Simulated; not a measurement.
# SrAlGeH: hot electrons and the phonons, part 3 of 4

Wanted: frequencies and pressure of SrAlGeH with hot electrons and cold ions. The cell was relaxed beforehand at this level; its volume lies 7.6 % under that of the starting entry.

DFT LDA, scalar-relativistic, plane waves, PAW.

So far. Step 8 (Phonons, smearing width 0.5 eV, width 0.5 eV): Against step 6 (now smearing width 0.5 eV and width 0.5 eV), the free energy moves by -49.1 meV an atom, the gap on the ground-state mesh goes from 0.53 to 0.57 eV and the direct gap on the ground-state mesh goes from 1.37 eV to 1.41 eV. The relaxed cell has a = 4.190, c = 4.757 Å (conventional setting).

**11. Dispersion with thermal carriers, carrier screening no**

The reference: the carriers enter the force constants, but the long-range dipole term is left unscreened.

This step: DFT LDA, scalar-relativistic, plane waves, PAW.

File input.yaml:

```yaml
crystal:
  lattice:
    - [4.1897043297, 0.0, 0.0]
    - [-2.0948521649, 3.6283903839, 0.0]
    - [0.0, 0.0, 4.7566291021]
  atoms:
    - { symbol: Sr, position: [0.3333333333, 0.6666666667, 0.0065525213] }
    - { symbol: Al, position: [0.0, 0.0, 0.4635924765] }
    - { symbol: Ge, position: [0.6666666667, 0.3333333333, 0.5627097488] }
    - { symbol: H, position: [0.0, 0.0, 0.0963432534] }
kpoints:
  mp_grid: { grid: [10, 10, 8] }
hamiltonian:
  xc: lda
scf:
  occupations: { method: fermi_dirac, width: 0.2 }
  n_extra_bands: 10
output:
  eigenvalues: true
phonons:
  method: dfpt
  qmesh: [2, 2, 2]
  temperatures: { t_max: 1000, t_step: 50 }
  qpath:
    path:
      - [[0.0, 0.0, 0.0], [0.5, 0.0, 0.0], [0.33333333, 0.33333333, 0.0], [0.0, 0.0, 0.0], [0.0, 0.0, 0.5], [0.5, 0.0, 0.5], [0.33333333, 0.33333333, 0.5], [0.0, 0.0, 0.5]]
      - [[0.5, 0.0, 0.5], [0.5, 0.0, 0.0]]
      - [[0.33333333, 0.33333333, 0.5], [0.33333333, 0.33333333, 0.0]]
    npoints: 10
```

On the command line:

```
$ dft run input.yaml --threads 4 --pin off --max-ram 8192MiB --backend cpu --events-out ev --progress --plain --runs-dir out
```

Numbers of over 12 decimals in the logs are rounded to 6 here.

What it wrote:

```text
Warning: phonons: the dynamical matrix that this run interpolates holds no multipole term above the dipole-dipole one, and a site of this crystal is no centre of inversion, so its interpolated transverse optical and acoustic branches and sound speeds can stay off near Gamma, and the density of states and the thermodynamics with them. What a run solves at a wave vector of phonons.qpoints, Gamma apart, where the deck admits one, is free of this, and under fd what a larger phonons.supercell samples
[...]
Crystal: 4 atoms, lattice volume = 72.310 Å³
Basis set: ecut = 420 eV, 1401 PW (Γ), exchange–correlation on 60×60×64 points (8 copies of the dense FFT grid, shifted against one another)
Bands: 24, of which v1, the nominal top of the filled ones, is band 14 counted from 1 (13 counted from 0)
Symmetry: 6 space group operations
k-points: 94 of 800 (time reversal used)
[...]
SCF iter   1: F=—  HF=-8190.875512 eV  |F-HF|=—  |Δ(HF+E_count)|=         —  Δρ=6.73e-3  dr2=2.19e-2  ethr=1.77e-3  ⟨swp⟩=7.6  Hψ=13407  notcnv=0
[...]
SCF iter   9: F=-8190.868684 eV  HF=-8190.868684 eV  |F-HF|=7.28e-12  |Δ(HF+E_count)|=  3.27e-11  Δρ=9.42e-8  dr2=8.68e-12  ethr=1.00e-12  ⟨swp⟩=7.8  Hψ=11404  notcnv=0
SCF 1 converged in 9 iterations: F = -8190.868684 eV  dr2 = 8.68e-12
[...]
SCF iter   8: F=-8190.868684 eV  HF=-8190.868684 eV  |F-HF|=3.64e-12  |Δ(HF+E_count)|=  1.82e-12  Δρ=9.20e-8  dr2=2.79e-12  ethr=1.00e-12  ⟨swp⟩=2.0  Hψ=3703  notcnv=0
SCF 2 converged in 8 iterations: F = -8190.868684 eV  dr2 = 2.79e-12
k-points: 227 of 800 (irreducible under 2 space group operations, time reversal used)
[...]
SCF iter   6: F=-8190.862814 eV  HF=-8190.862814 eV  |F-HF|=2.64e-11  |Δ(HF+E_count)|=  1.36e-11  Δρ=3.59e-7  dr2=7.94e-11  ethr=1.00e-12  ⟨swp⟩=9.1  Hψ=33747  notcnv=0
SCF 3 converged in 6 iterations: F = -8190.862814 eV  dr2 = 7.94e-11
NSCF: frozen V_eff on 2 k-points
DFPT response loops at Γ: preconditioner auto → Resta (q_TF=auto, 2.329 Å⁻¹)  ε∞=10.5 (no band partly filled); β = 1.00, the filter's whole step (`scf.mixing.beta` (0.50) is not read by the response loops at its default; to damp them type it under 1.00, their step now; it binds the ground state too); Broyden in place of MSR1
── the response to a field inside a basis, on 10×10×8 k-points: an SCF that follows is theirs, and a resumed run solves both again ──
Bands: 15, of which v1, the nominal top of the filled ones, is band 14 counted from 1 (13 counted from 0)
k-points: 220 of 800 (irreducible under 2 space group operations, time reversal used)
[...]
Eigensolver: Dense (220 Hₖ)
SCF iter   1: F=—  HF=-8190.860184 eV  |F-HF|=—  |Δ(HF+E_count)|=         —  Δρ=1.42e-4  dr2=3.70e-6  ethr=1.00e-1
[...]
SCF iter   4: F=-8190.860184 eV  HF=-8190.860184 eV  |F-HF|=8.97e-10  |Δ(HF+E_count)|=   7.24e-8  Δρ=3.03e-6  dr2=6.02e-9  ethr=4.85e-10
SCF 1 converged in 4 iterations: F = -8190.860184 eV  dr2 = 6.02e-9
[...]
DFPT response loops at q = (0, 0, 0) (fractional): preconditioner auto → Kerker (q_TF=auto, 2.329 Å⁻¹) (partly filled bands, converged f_vac=0.000); β = 1.00, the filter's whole step (`scf.mixing.beta` (0.50) is not read by the response loops under this deck's `scf.mixing.preconditioner`; to damp them name `kerker` or `kerker_dos`, under which they read `scf.mixing.beta`, and type it under 1.00, their step now; both keys bind the ground state too); Broyden in place of MSR1
[...]
SCF converged after 9 iterations
Free energy (F): -8190.868684 eV
[...]
Internal energy: -8190.842730 eV  (E = F + TS)
E sigma→0 (E₀):  -8190.855707 eV
Entropy (-TS):   -0.025954 eV (-6.488 meV/atom)
Fermi energy:    8.373910 eV
[...]
--- Band table (eV; the first three rows and the last of 94) ---
  k-point 0: bands = [... 10 lower, 3.5363, 6.7000, 7.3388, 7.3388, 9.4414, 11.2780, 11.2780, 12.6068, ... 6 higher]
  k-point 1: bands = [... 10 lower, 3.2722, 6.9232, 7.3963, 7.3963, 9.5465, 10.8881, 10.8881, 12.3825, ... 6 higher]
  k-point 2: bands = [... 10 lower, 2.6997, 7.4160, 7.5499, 7.5499, 9.7871, 10.3571, 10.3571, 11.6695, ... 6 higher]
  k-point 93: bands = [... 10 lower, 2.0455, 4.0905, 5.1640, 6.7738, 10.5327, 11.9784, 13.1540, 13.2406, ... 6 higher]
--- Phonons (Γ-DFPT): 8 representative perturbations + reference (Σ response iterations 27) ---
  ASR residual: 1.539e-4 → 0.000e0 eV/Å²; symmetrization residual: 1.328e-6 eV/Å²
  ASR residual per site (eV/Å²): 1.54e-4 1.31e-5 9.91e-6 5.17e-6
[...]
Unit cell's response to a homogeneous field: 3 representative field directions (Σ response iterations 12)
  ε∞ (high-frequency dielectric tensor):
       15.061341     0.000000     0.000000
        0.000000    15.061341    -0.000000
        0.000000    -0.000000    12.602492
  ε⁰ (static dielectric tensor): not given — the deck does not say what the cell's rigid motions are, and on a molecule in a box or a wire the rigid rotations would enter the sum over the modes at Γ. For a crystal or a slab, whose only rigid motions are the translations, set phonons.rigid_motions: translations.
  Born effective charges Z* (e; rows j = field, columns β = displacement):
    site 0:
         1.88802   -0.00000    0.00000
        -0.00000    1.88802    0.00000
         0.00000    0.00000    2.14586
    site 1:
         2.33434    0.00000    0.00000
         0.00000    2.33434   -0.00000
         0.00000   -0.00000    1.46742
    site 2:
        -2.85236    0.00000   -0.00000
         0.00000   -2.85236    0.00000
        -0.00000   -0.00000   -1.99878
    site 3:
        -1.37000   -0.00000   -0.00000
        -0.00000   -1.37000   -0.00000
        -0.00000   -0.00000   -1.61451
  Z* charge neutrality: 7.765e-3 e pre-enforcement
  solved inside a basis spanned on the 10×10×8 k-mesh, on 10×10×8 k-points, its susceptibility summed on 16×16×12: ε∞ is read to err by 6.3e-2, Z* by 2.5e-2 e; Z* is corrected for what the basis lacks
  optical modes at Γ without the LO–TO term, one row a degenerate level:
      ω (cm⁻¹)  modes    IR ((D/Å)²/amu)
        124.39      1             2.9039
        135.49      2             1.8832
        221.51      1             0.0026
        354.26      2            13.2648
        836.26      2            87.1328
       1217.24      1            61.0761
  optical modes at Γ + LO–TO along q̂ = [1.0000, 0.0000, 0.0000]:
      ω (cm⁻¹)  modes    IR ((D/Å)²/amu)
        124.39      1             2.9039
        135.49      1             0.9416
        140.84      1             0.6031
        221.51      1             0.0026
        354.26      1             6.6324
        370.04      1             5.1174
        836.26      1            43.5664
        886.89      1            45.4199
       1217.24      1            61.0761
  optical modes at Γ + LO–TO along q̂ = [0.0000, 1.0000, 0.0000]:
      ω (cm⁻¹)  modes    IR ((D/Å)²/amu)
        124.39      1             2.9039
        135.49      1             0.9416
        140.84      1             0.6031
        221.51      1             0.0026
        354.26      1             6.6324
        370.04      1             5.1174
        836.26      1            43.5664
        886.89      1            45.4199
       1217.24      1            61.0761
  optical modes at Γ + LO–TO along q̂ = [0.0000, 0.0000, 1.0000]:
      ω (cm⁻¹)  modes    IR ((D/Å)²/amu)
        135.49      2             1.8832
        147.18      1             2.4071
        221.52      1             0.0032
        354.26      2            13.2648
        836.26      2            87.1328
       1274.84      1            61.5723
--- Phonons (arbitrary-q DFPT): 4 irreducible q on the 2×2×2 mesh ---
  q = [0.0000, 0.0000, 0.0000] (star 1, of the zone-centre solve; hermiticity 2.70e-7, symmetrization 5.16e-11): 0.00 0.00 0.00 124.39 135.49 135.49 221.51 354.26 354.26 836.26 836.26 1217.24
  q = [0.0000, 0.0000, -0.5000] (star 1, 8 solved perturbations in 1284 linear systems a pass and spin channel, the states on 227 of 800 k-point pairs; hermiticity 5.26e-5, symmetrization 1.12e-5): 97.95 97.95 100.65 100.65 107.75 129.13 212.62 355.43 355.43 859.18 859.18 1288.09
  q = [0.0000, -0.5000, 0.0000] (star 3, 12 solved perturbations on 227 of 800 k-point pairs; hermiticity 2.03e-7, symmetrization 6.87e-11): 88.78 98.26 109.56 121.12 138.75 179.49 257.34 339.40 341.36 848.71 889.98 1235.19
[...]
sum rule: each row above includes the acoustic sum rule's correction from the zone centre's row sums; it moved no ω² by more than (1.18 cm⁻¹)²
  mesh force constants: q→R imaginary residual 1.41e-17; ASR residual 1.539e-4 → 0.000e0 eV/Å²; symmetrization residual 7.105e-15 eV/Å²
  interpolated dispersion: 94 rows × 12 modes
  density of states and harmonic sums: on the 18×18×14 q-mesh, interpolated from the force constants of a 2×2×2 supercell (with the dipole–dipole term)
  largest difference from the sums on the solved wave vectors: F 8.19e-2 eV, S 1.14e-4 and C_V 3.21e-5 eV/K
  zero-point energy: 0.284794 eV/cell   skipped modes (ω ≤ 0): 3   left out of the sums: 5.51e-5 of the cell's modes: C_V's classical limit lies that fraction below 3 k_B per atom; for a crystal, a wire or a layer, F and S can be off by more, and a phonons.interpolated_qmesh denser along its periods is the remedy for the sampling
```

Wall time 4.7 min (4 threads of Arm Neoverse V2, shared host); peak memory 1.6 GiB; 18 min of CPU time.

Numbers from this step:

| Quantity | Value |
| --- | --- |
| free energy | -8190.8687 eV |
| energy at zero smearing | -8190.8557 eV |
| smearing term TS | 0.02595 eV |
| energy per atom | -2047.7139 eV |
| CBM k | 0, -0.5, 0.125 |
| ε static absent | rigid_motions_undeclared |
| lowest on path | 0 cm⁻¹ |
| zero point energy | 0.2848 eV/cell |
| unstable on mesh | no |
| share imaginary | 0 |
| highest frequency | 1288 cm⁻¹ |
| mean frequency | 382.9 cm⁻¹ |
| phonon gap | 369.2, 836.3 cm⁻¹, widest gap in the spectrum |
| Debye temperature moment2 | 990 K, from the second moment of the spectrum |
| log mean frequency | 246.2 cm⁻¹ |
| gap on the ground-state mesh | 0.5478 eV |

ε∞:

```
15.06  0.00  0.00
 0.00 15.06  0.00
 0.00  0.00 12.60
```

Born charge (rows field, columns displacement) (e), principal values of the symmetric part by kind of site:

```csv
atom,atoms with these values,low,middle,high,mean
Sr1,1,1.89,1.89,2.15,1.97
Al2,1,1.47,2.33,2.33,2.05
Ge3,1,-2.85,-2.85,-2.00,-2.57
H4,1,-1.61,-1.37,-1.37,-1.45
```

In full for H4:

```
-1.37  0.00  0.00
 0.00 -1.37  0.00
 0.00  0.00 -1.61
```

LO-TO term included. Phonon branches along the path, in cm⁻¹:

```csv
point,branch 1,branch 2,branch 3,branch 4,branch 9,branch 10,branch 11,branch 12
Γ,0,0,0,124,370,836,887,1217
halfway,65,66,112,120,359,842,889,1226
M,89,98,110,121,341,849,890,1235
halfway,78,99,118,133,347,856,884,1236
K,75,96,124,140,348,870,870,1238
halfway,60,93,109,121,355,846,887,1228
Γ,0,0,0,124,370,836,887,1217
halfway,55,55,67,126,355,848,848,1282
A,98,98,101,101,355,859,859,1288
halfway,85,86,92,123,355,854,870,1252
L,83,86,113,115,345,850,870,1228
halfway,88,99,109,116,349,852,866,1226
H,97,102,106,123,351,858,859,1224
halfway,83,87,105,111,354,854,870,1246
A,98,98,101,101,355,859,859,1288
jump to L,83,86,113,115,345,850,870,1228
halfway,86,91,111,126,343,849,880,1232
M,89,98,110,121,341,849,890,1235
jump to H,97,102,106,123,351,858,859,1224
halfway,84,99,115,133,350,864,865,1231
K,75,96,124,140,348,870,870,1238
```

The phonon density of states has structure finer than the step of the table below, so its rows give means over 50 cm⁻¹, whole bins alone (the curve runs from 5 to 1295 cm⁻¹). Peaks (cm⁻¹: height): 105.0: 0.0809, 175.0: 0.0400, 255.0: 0.0345, 345.0: 0.0800, 855.0: 0.0621, 875.0: 0.0445, 1235.0: 0.0594.

Tetrahedra on 18 18 14, mean over bins of 10 cm⁻¹. Table of phonon density of states by wavenumber; means over each step:

```csv
wavenumber (cm⁻¹),phonon density of states (1/cm⁻¹/cell)
50,0.0110
100,0.0636
150,0.0412
200,0.00612
250,0.0179
300,0.00118
350,0.0388
400,0
450,0
500,0
550,0
600,0
650,0
700,0
750,0
800,0
850,0.0291
900,0.0109
950,0
1000,0
1050,0
1100,0
1150,0
1200,0.00180
1250,0.0178
```

Harmonic. Thermo, by row:

```csv
T (K),F_vib (meV/atom),S (J/mol-atom/K),C_V (J/mol-atom/K)
0,71.2,0,0
50,70.83,2.61,5.693
100,67.93,8.548,11.42
150,62.1,13.8,14.4
200,53.77,18.21,16.24
250,43.34,21.98,17.58
300,31.07,25.29,18.68
350,17.19,28.24,19.59
400,1.85,30.91,20.35
450,-14.81,33.34,20.98
500,-32.67,35.58,21.51
550,-51.65,37.65,21.95
600,-71.67,39.58,22.32
650,-92.65,41.38,22.63
700,-114.5,43.06,22.89
750,-137.3,44.65,23.11
800,-160.8,46.15,23.3
850,-185.1,47.57,23.47
900,-210.1,48.91,23.61
950,-235.8,50.19,23.73
1000,-262.1,51.41,23.84
```

C_V, S against temperature; values in J/mol-atom/K:

```csv
temperature (K),C_V,S
0,0,0
50,5.69,2.61
100,11.4,8.55
150,14.4,13.8
200,16.2,18.2
250,17.6,22.0
300,18.7,25.3
350,19.6,28.2
400,20.3,30.9
450,21.0,33.3
500,21.5,35.6
550,22.0,37.7
600,22.3,39.6
650,22.6,41.4
700,22.9,43.1
750,23.1,44.7
800,23.3,46.1
850,23.5,47.6
900,23.6,48.9
950,23.7,50.2
1000,23.8,51.4
```

No LO-TO term; unit eigenvectors of the mass-weighted matrix. The modes at Γ (shares of kinetic energy by element, %):

```csv
mode,frequency (cm⁻¹),symmetry,Sr %,Al %,Ge %,H %
1,0.0,-,47,14,39,1
2,0.0,-,47,14,39,1
3,0.0,-,47,14,39,1
4,124.4,A1,40,1,59,0
5,135.5,E,53,9,38,0
6,135.5,E,53,9,38,0
7,221.5,A1,13,82,3,2
8,354.3,E,0,77,23,0
9,354.3,E,0,77,23,0
10,836.3,E,0,0,0,99
11,836.3,E,0,0,0,99
12,1217.2,A1,0,2,0,98
```

Displacements in mode 4 (124.4 cm⁻¹), the largest set to 1:
```
Sr1  0.00  0.00 -0.75
Al2  0.00  0.00 -0.24
Ge3  0.00  0.00  1.00
H4   0.00  0.00 -0.01
```

Displacements in mode 11 (836.3 cm⁻¹), the largest set to 1:
```
Sr1  0.00 -0.01  0.00
Al2  0.00 -0.01  0.00
Ge3  0.00  0.00  0.00
H4   0.42  1.00  0.00
```

Lowest modes at the softest wavevector of the mesh; phase exp(i q.(R + tau)). The modes at q = (0.500, 0.500, 0.500) (shares of kinetic energy by element, %):

```csv
mode,frequency (cm⁻¹),Sr %,Al %,Ge %,H %
1,82.8,40,8,52,0
2,85.5,52,12,36,0
3,112.6,53,1,46,0
4,115.0,84,10,5,0
5,135.1,48,12,41,0
6,176.9,15,18,66,1
```

Displacements in mode 1 (82.8 cm⁻¹), the largest set to 1, in the home cell:
```
Sr1  0.30 -0.17  0.73
Al2  0.28 -0.16  0.55
Ge3  0.15 -0.09  1.00
H4   0.28 -0.16  0.58
```

Displacements in mode 2 (85.5 cm⁻¹), the largest set to 1, in the home cell:
```
Sr1 -0.58 -1.00  0.00
Al2 -0.50 -0.86  0.00
Ge3 -0.53 -0.91  0.00
H4  -0.44 -0.76  0.00
```

The modes has structure finer than the step of the table below, so its rows give means over 50 cm⁻¹, whole bins alone (the curve runs from -10 to 1336 cm⁻¹). Peaks (cm⁻¹: height): Al 252.5: 0.0168, 345.7: 0.0499; Ge 91.6: 0.0243, 252.5: 0.00542, 345.7: 0.0105; H 853.8: 0.0429, 1234.9: 0.0313; Sr 108.6: 0.0437.

Phonopy on the run's constants, 15x15x13 mesh, Gaussian sigma 9.6 cm⁻¹. The modes by wavenumber; means over each step; values in 1/cm⁻¹/cell:

```csv
wavenumber (cm⁻¹),Al,Ge,H,Sr
50,0.00127,0.00567,4.4e-5,0.00554
100,0.00482,0.0221,1.4e-4,0.0346
150,0.00461,0.0185,8.8e-5,0.0173
200,0.00307,0.00337,7.8e-5,9.9e-4
250,0.0121,0.00336,2.8e-4,9.4e-4
300,0.00309,5.4e-4,1.6e-5,7.1e-5
350,0.0299,0.00620,5.5e-5,2.8e-4
400,5.1e-4,1.3e-4,9.2e-7,4.1e-6
450,0,0,0,0
500,0,0,0,0
550,0,0,0,0
600,0,0,0,0
650,0,0,0,0
700,0,0,0,0
750,0,0,0,0
800,0,0,2.9e-4,5.1e-7
850,5.1e-5,2.3e-5,0.0287,5.7e-5
900,4.4e-5,1.1e-5,0.0108,1.4e-5
950,0,0,5.0e-7,0
1000,0,0,0,0
1050,0,0,0,0
1100,0,0,0,0
1150,0,0,0,0
1200,1.0e-4,0,0.00400,0
1250,3.8e-4,1.7e-6,0.0149,0
1300,1.5e-5,0,6.0e-4,0
```

Harmonic mean-square displacement, third of the trace. U eq, by row:

```csv
T (K),Sr1 U_eq (Å²),Al2 U_eq (Å²),Ge3 U_eq (Å²),H4 U_eq (Å²)
0,0.00183,0.00276,0.00193,0.01853
100,0.0032,0.00372,0.00331,0.01934
300,0.00844,0.00805,0.00859,0.02288
600,0.01664,0.01538,0.0169,0.0316
```

U (Cartesian) at 300 K (Å²), principal values of the symmetric part by kind of site:

```csv
atom,atoms with these values,low,middle,high,mean
Sr1,1,0.0081,0.0081,0.0091,0.0084
Al2,1,0.0073,0.0073,0.0096,0.0080
Ge3,1,0.0066,0.0066,0.0126,0.0086
H4,1,0.0209,0.0239,0.0239,0.0229
```

In full for H4:

```
0.0239 0.0000 0.0000
0.0000 0.0239 0.0000
0.0000 0.0000 0.0209
```

Transverse modes. Infrared lines, with heights relative to the strongest:

```csv
position (cm⁻¹),label,"IR intensity ((D/A)^2/amu), degenerate modes summed, relative"
124,A1,3.3
136,E,2.2
222,A1,0.0
354,E,15
836,E,100
1217,A1,70
```

**12. Dispersion with thermal carriers, carrier screening yes**

input.yaml: that of step 11 with these lines changed.

```diff
@@ -29 +29,2 @@
     npoints: 10
+  carrier_screening: true
```

What it wrote:

```text
[...]
Crystal: 4 atoms, lattice volume = 72.310 Å³
Basis set: ecut = 420 eV, 1401 PW (Γ), exchange–correlation on 60×60×64 points (8 copies of the dense FFT grid, shifted against one another)
Bands: 24, of which v1, the nominal top of the filled ones, is band 14 counted from 1 (13 counted from 0)
Symmetry: 6 space group operations
k-points: 94 of 800 (time reversal used)
[...]
221.52      1             0.0033
        354.26      2            13.2624
        836.26      2            86.6204
       1274.85      1            61.5648
  the carriers of the deck's filling screen more than half of the dipole–dipole term, in a medium of the cell's mean ε∞, within 1.52e-1 Å⁻¹ of Γ, 1.02e-1 of the lattice's Debye wave vector; it is laid as they screen it
--- Phonons (arbitrary-q DFPT): 4 irreducible q on the 2×2×2 mesh ---
[...]
interpolated dispersion: 94 rows × 12 modes
[...]
[key lines of the parts left out:]
SCF converged after 9 iterations
Free energy (F): -8190.868684 eV
Fermi energy:    8.373910 eV
```

Elapsed: 6.8 min, on 4 threads; peak memory 4.4 GiB.

Numbers from this step:

```
zero point energy         : 0.2847 eV/cell
highest frequency         : 1287 cm⁻¹
mean frequency            : 382.2 cm⁻¹
phonon gap                : 355.4, 836.3 cm⁻¹, widest gap in the spectrum
Debye temperature moment2 : 988 K, from the second moment of the spectrum
log mean frequency        : 245.8 cm⁻¹
```

For the highest frequency, step 11 gave 1288 cm⁻¹; this run, with with carrier screening, gives 1287 cm⁻¹.

(Part 3 of 4 ends here.)

[Launcher and loader lines and one remark on files are left out of these logs.]

[Logs are printed without paths, hosts, clocks, repeated set-up lines and the standing remarks that a program may print on its own settings, such as how far it seeks lower states.]

[Hosts, paths, dates, database ids (printed as entryN), source tags and the programs' standing remarks are cut or masked in the printed files.]
